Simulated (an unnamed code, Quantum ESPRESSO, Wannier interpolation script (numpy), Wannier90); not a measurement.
# CdAg: spin Hall conductivity from Wannier functions, part 2 of 2

Wanted: a Wannier model of CdAg with spin–orbit coupling and its spin Hall conductivity.

Quantum ESPRESSO and Wannier90; PBE, plane waves, spinors with spin–orbit coupling; Wannier interpolation.

So far. Step 2 (Self-consistent run): The run, held to time reversal, converged; its Fermi energy lies at 16.48 eV on this program's zero.

### 7. Check of the interpolation

Level of this step: PBE plane-wave DFT on spinors with spin-orbit coupling, PseudoDojo norm-conserving fully relativistic potentials; Wannier interpolation (Wannier90).

Before any sum the model is held against the path.

Input file w.win:

```
(the same file with)
geninterp = true
```

On the command line:

```sh
$ OMP_NUM_THREADS=1 postw90.x w > geninterp.out
```

The program printed:

```text
[excerpt: banners, tables of k-points and intermediate centres left out]
                                    SYSTEM
                                    ------
                              Lattice Vectors (Ang)
                    a_1     1.510705   0.872206   4.783389
                    a_2    -1.510705   0.872206   4.783389
                    a_3     0.000000  -1.744412   4.783389
                   Unit Cell Volume:      37.81686  (Ang^3)
                        Reciprocal-Space Vectors (Ang^-1)
                    b_1     2.079554   1.200631   0.437848
                    b_2    -2.079554   1.200631   0.437848
                    b_3    -0.000000  -2.401263   0.437848
 *----------------------------------------------------------------------------*
 |   Site       Fractional Coordinate          Cartesian Coordinate (Ang)     |
 +----------------------------------------------------------------------------+
 | cd   1   0.50000   0.50000   0.50000   |    0.00000   0.00000   7.17508    |
 | ag   1   0.00000   0.00000   0.00000   |    0.00000   0.00000   0.00000    |
 *----------------------------------------------------------------------------*
 *-------------------------------- POSTW90 -----------------------------------*
 |  Number of Wannier Functions               :                36             |
 |  Number of electrons per state             :                 1             |
 |  Scissor shift applied to conduction bands :             0.000             |
 |  Number of valence bands                   :       not defined             |
 |  Fermi energy (eV)                         :             0.000             |
 |  Output verbosity (1=low, 5=high)          :                 1             |
 |  Timing Level (1=low, 5=high)              :                 1             |
[... cut ...]
 *----------------------------------------------------------------------------*
 *----------------------------------------------------------------------------*
 *------------------------Generic Band Interpolation--------------------------*
 |  Compute Properties at given k-points      :                 T             |
 |  Calculate band gradients                  :                 F             |
 |  Write data into a single file             :                 T             |
 *----------------------------------------------------------------------------*
 *---------------------------------- K-MESH ----------------------------------*
 +----------------------------------------------------------------------------+
 |                    Distance to Nearest-Neighbour Shells                    |
 |                    ------------------------------------                    |
 |          Shell             Distance (Ang^-1)          Multiplicity         |
 |          -----             -----------------          ------------         |
 +----------------------------------------------------------------------------+
 | The b-vectors are chosen automatically                                     |
 | The following shells are used:                       1,  2                 |
 +----------------------------------------------------------------------------+
 |                        Shell   # Nearest-Neighbours                        |
 |                        -----   --------------------                        |
 |                          1               2                                 |
 |                          2               6                                 |
 +----------------------------------------------------------------------------+
 | Completeness relation is fully satisfied [Eq. (B1), PRB 56, 12847 (1997)]  |
 +----------------------------------------------------------------------------+
 |                  b_k Vectors (Ang^-1) and Weights (Ang^2)                  |
 |                  ----------------------------------------                  |
 |            No.         b_k(x)      b_k(y)      b_k(z)        w_b           |
 |            ---        --------------------------------     --------        |
 +----------------------------------------------------------------------------+
 |                           b_k Directions (Ang^-1)                          |
 |                           -----------------------                          |
 |            No.           x           y           z                         |
 |            ---        --------------------------------                     |
 +----------------------------------------------------------------------------+
 Reading restart information from file w.chk :
 written on   at 02:45:48 ... done
 *---------------------------------------------------------------------------*
 |                      Generic Band Interpolation routines                  |
 *---------------------------------------------------------------------------*
 |                                All done.                                  |
 *---------------------------------------------------------------------------*
 *===========================================================================*
 *===========================================================================*
 All done: postw90 exiting
```

Hardware: 1 MPI rank of Arm Neoverse V1, shared host.

Wannier model against the run's bands. The electronic bands at the labelled points (eV, zero at the Fermi level; # counts the bands kept):

```csv
point,#11,#12,#13,#14,#15,#16,#17,#18
Γ,-3.87,-3.87,-1.49,-1.49,1.42,1.42,15.50,15.50
halfway,-3.91,-3.91,-3.63,-3.63,5.25,5.25,16.06,16.06
T,-4.17,-4.17,-3.96,-3.96,11.48,11.48,11.57,11.57
halfway,-3.54,-3.54,-3.35,-3.34,8.36,8.36,9.18,9.19
H2,0.90,0.91,1.64,1.65,1.88,1.89,2.34,2.35
halfway,1.06,1.07,1.44,1.44,1.75,1.77,3.60,3.61
H0,0.90,0.90,1.65,1.65,1.88,1.88,2.35,2.36
halfway,-0.69,-0.69,-0.17,-0.17,5.17,5.17,5.29,5.29
L,-1.78,-1.78,-0.91,-0.90,3.90,3.90,4.50,4.50
halfway,-4.01,-4.00,0.28,0.29,3.12,3.13,8.48,8.48
Γ,-3.87,-3.87,-1.49,-1.49,1.42,1.42,15.50,15.50
```

The same for DFT:

```csv
point,#11,#12,#13,#14,#15,#16,#17,#18
Γ,-3.87,-3.87,-1.49,-1.49,1.42,1.42,13.44,13.44
T,-4.17,-4.17,-3.96,-3.96,8.99,8.99,9.36,9.36
H2,0.80,0.80,1.43,1.43,1.56,1.56,2.34,2.34
H0,0.80,0.80,1.43,1.43,1.56,1.56,2.34,2.34
L,-1.60,-1.60,-0.71,-0.71,3.69,3.69,4.20,4.20
Γ,-3.87,-3.87,-1.49,-1.49,1.42,1.42,13.44,13.44
```

Read from the output:

- miss along the path near the Fermi energy, r.m.s.: 0.1282 eV
- miss along the path near the Fermi energy, largest: 0.2494 eV

### 8. Berry-phase sums

The spin Berry curvature peaks sharply where spin–orbit coupling splits states near the Fermi energy, so the sum is repeated on finer meshes, and a temperature smooths the occupation step.

A script takes Wannier90's subspace and gauge as they are, with no iterations of its own, and reads the exact spin matrices. Pairs of states closer than 0.02 eV are damped in the spin and orbital sums (the key broadening serves the optics alone). Meshes are rounded to multiples of the Wannier mesh, and the results are averaged over the point group, which imposes its zeros and equalities. The key l_leaves_out drops the listed p shells from the orbital operator. 

Input file berry.in:

```
seed = w
model = wannier90
reduce_mesh = true
fermi_energy = 16.47776
temperature = 300
threads = 4
electrons = 23
meshes = 20 20 20  45 45 45  70 70 70
outer_window = 6.37 52.47
frozen_window = 6.37 19.48
l_leaves_out = 2 5  # p shells of the metals
broadening = 0.1
```

On the command line:

```sh
$ python berry.py berry.in
```

The program printed:

```text
Wannier interpolation of Berry-phase quantities

 bands 74, functions 36, k-points 125 (5 5 5), neighbours 8
 states in the outer window: 66 to 72; frozen: 24 to 26
 subspace: Omega_I = 25.6563 A^2 [...]; least singular value of the projections 2.58e-01; [...]; share on the trial orbitals 0.9879
 total spread 33.4020 A^2
   n      centre (A)                     spread (A^2)
   1    0.6294   -0.2246    7.0541     1.0585
   2    0.6181   -0.2272    7.2349     1.0612
   3    0.0294   -0.0035    7.8306     1.1634
   4    0.0163   -0.0695    6.5495     1.1258
   5   -0.6575   -0.1780    7.0795     1.0587
   6   -0.6604   -0.1371    7.2165     1.0572
[...]
sums are averaged over 24 operations of the point group (12 with time reversal)
 Fermi level of the model for 23 electrons at 300 K: 16.4432 eV (-35 meV from the typed one)
 model ready after 20 s

 anomalous Hall conductivity at the Fermi level (S/cm)
   mesh            T = 0: yz          zx          xy    |  T: yz          zx          xy       seconds   points summed
   20   20   20          0.0         0.0         0.0  |         0.0         0.0         0.0      13.4      8000
   45   45   45          0.0         0.0         0.0  |         0.0         0.0         0.0      15.4     10625
   70   70   70          0.0         0.0         0.0  |         0.0         0.0         0.0      48.6     36000
 mesh 20 20 20: spin Hall z:xy x:yz y:zx      22.2      70.5      67.6; orbital      10.8     -60.1     225.1; Nernst   0.000   0.000   0.000
 mesh 45 45 45: spin Hall z:xy x:yz y:zx      31.4      81.5      79.7; orbital      11.9     -53.3     262.4; Nernst   0.000   0.000   0.000
 mesh 70 70 70: spin Hall z:xy x:yz y:zx      23.2      69.0      62.5; orbital      15.5     -52.4     223.8; Nernst   0.000   0.000   0.000
 largest part removed by the averaging on the shifted mesh 20 20 20 (noise of model and mesh): ahc 5, shc 38, ohc 10

 at the Fermi level, T = 300 K: states below 22.996, density of states 0.537 /eV a cell
[...]
plasma energies xx yy zz (eV):    9.093    9.093    8.850
[...]
spin Hall conductivity ((hbar/e) S/cm); rows current, columns field
   x         1.8        0.0        0.0
             0.0       -1.8       69.0
             0.0      -62.5        0.0
   y         0.0       -1.8      -69.0
            -1.8        0.0        0.0
            62.5        0.0        0.0
   z         0.0       23.2        0.0
           -23.2        0.0        0.0
             0.0        0.0        0.0
 orbital (atom-centred) Hall conductivity ((hbar/e) S/cm); rows current, columns field
   x        12.6        0.0        0.0
             0.0      -12.6      -52.4
             0.0     -223.8        0.0
   y         0.0      -12.6       52.4
           -12.6        0.0        0.0
           223.8        0.0        0.0
   z         0.0       15.5        0.0
           -15.5        0.0        0.0
             0.0        0.0        0.0
[...]
done after 97 s
```

Wall time 98 s (4 threads); peak memory 0.56 GiB.

The model misses the run's bands near the Fermi energy by more than 50 meV r.m.s. or 400 meV, so its sums are not taken as properties.

This step gave:

| Property | Result |
| --- | --- |
| least singular value of the projections | 0.2583 |
| miss along the path near the Fermi energy, r.m.s. | 0.1282 eV |
| miss along the path near the Fermi energy, largest | 0.2494 eV |

### 9. Spin Hall conductivity by postw90

postw90 gives one component by its own formula, as a check of size and sign.

Input file w.win:

```
(the same file with)
berry = true
berry_task = shc
shc_method = qiao
berry_kmesh = 20 20 20
shc_alpha = 1
shc_beta = 2
shc_gamma = 3
kubo_adpt_smr = false
kubo_smr_fixed_en_width = 0.1
fermi_energy_min = 15.4778
fermi_energy_max = 17.4778
fermi_energy_step = 0.1
```

On the command line:

```sh
$ OMP_NUM_THREADS=1 mpirun -n 4 postw90.x w > shc.out
```

The program printed:

```text
[excerpt: banners, tables of k-points and intermediate centres left out]
                                    SYSTEM
                                    ------
                              Lattice Vectors (Ang)
                    a_1     1.510705   0.872206   4.783389
                    a_2    -1.510705   0.872206   4.783389
                    a_3     0.000000  -1.744412   4.783389
                   Unit Cell Volume:      37.81686  (Ang^3)
                        Reciprocal-Space Vectors (Ang^-1)
                    b_1     2.079554   1.200631   0.437848
                    b_2    -2.079554   1.200631   0.437848
                    b_3    -0.000000  -2.401263   0.437848
 *----------------------------------------------------------------------------*
 |   Site       Fractional Coordinate          Cartesian Coordinate (Ang)     |
 +----------------------------------------------------------------------------+
 | cd   1   0.50000   0.50000   0.50000   |    0.00000   0.00000   7.17508    |
 | ag   1   0.00000   0.00000   0.00000   |    0.00000   0.00000   0.00000    |
 *----------------------------------------------------------------------------*
 *-------------------------------- POSTW90 -----------------------------------*
 |  Number of Wannier Functions               :                36             |
 |  Number of electrons per state             :                 1             |
 |  Scissor shift applied to conduction bands :             0.000             |
 |  Number of valence bands                   :       not defined             |
 |  Fermi energy     :      21 steps from   15.478 to   17.478 eV             |
 |  Output verbosity (1=low, 5=high)          :                 1             |
 |  Timing Level (1=low, 5=high)              :                 1             |
[... cut ...]
 +----------------------------------------------------------------------------+
 | Completeness relation is fully satisfied [Eq. (B1), PRB 56, 12847 (1997)]  |
 +----------------------------------------------------------------------------+
 |                  b_k Vectors (Ang^-1) and Weights (Ang^2)                  |
 |                  ----------------------------------------                  |
 |            No.         b_k(x)      b_k(y)      b_k(z)        w_b           |
 |            ---        --------------------------------     --------        |
 +----------------------------------------------------------------------------+
 |                           b_k Directions (Ang^-1)                          |
 |                           -----------------------                          |
 |            No.           x           y           z                         |
 |            ---        --------------------------------                     |
 +----------------------------------------------------------------------------+
 Reading restart information from file w.chk :
 written on   at 02:45:48 ... done
 Reading overlaps from w.mmn in get_AA_R
 Reading spin matrices from w.spn in get_SS_R : Created
 Reading spin matrices from w.spn in get_SHC_R : Created
 Reading overlaps from w.mmn in get_SHC_R
 Properties calculated in module  b e r r y
   * Spin Hall Conductivity
     Qiao's SHC (Phys.Rev.B 98.214402)
     Fermi energy scan
 Calculation started
 Interpolation grid: 20 20 20
 Using fixed smearing
       fixed smearing width    0.100 eV
 Output data files related to Spin Hall conductivity:
   * w-shc-fermiscan.dat
 All done: postw90 exiting
```

Hardware: 4 MPI ranks.

T = 0 K, mesh [20, 20, 20]. The spin Hall conductivity, z:xy by shift of the Fermi energy, zero at the Fermi energy typed for the model:

| shift of the Fermi energy (eV) | spin Hall conductivity, z:xy ((hbar/e) S/cm) |
| --- | --- |
| -1.000 | 44.2 |
| -0.900 | 47.2 |
| -0.800 | 44 |
| -0.700 | 42.9 |
| -0.600 | 26.9 |
| -0.500 | 40.1 |
| -0.400 | 38.4 |
| -0.300 | 33.8 |
| -0.200 | 31.6 |
| -0.100 | 31 |
| 0.000 | 11.5 |
| 0.100 | 4.8 |
| 0.200 | -0.9 |
| 0.300 | -22.1 |
| 0.400 | -26.3 |
| 0.500 | -28.8 |
| 0.600 | -9.1 |
| 0.700 | -9.8 |
| 0.800 | -20.9 |
| 0.900 | -3.9 |
| 1.000 | -37.5 |

The scan is centred on the Fermi energy typed for the model. At zero temperature and on this coarse mesh it is a rough check.

### 10. Summary of results

```
Hall conductivities : none obtained
```

What this shows: No Hall value is taken from this chain: the model missed its limits, as told above.

[Logs and program files are shortened in this print: banners, set-up blocks, solver, clock and traceback lines can be left out without a mark of their own.]

[Logs are printed without paths, hosts, clocks, repeated set-up lines and the standing remarks that a program may print on its own settings, such as how far it seeks lower states.]

[Hosts, paths, dates, database ids (printed as entryN), source tags and the programs' standing remarks are cut or masked in the printed files.]

[Where a cell is said to come from a database of computed structures, the database is the Materials Project.]

[Lattice constants of own cells that a recipe calls measured were typed without a cited source.]

[This study's Quantum ESPRESSO runs used version 7.5.]
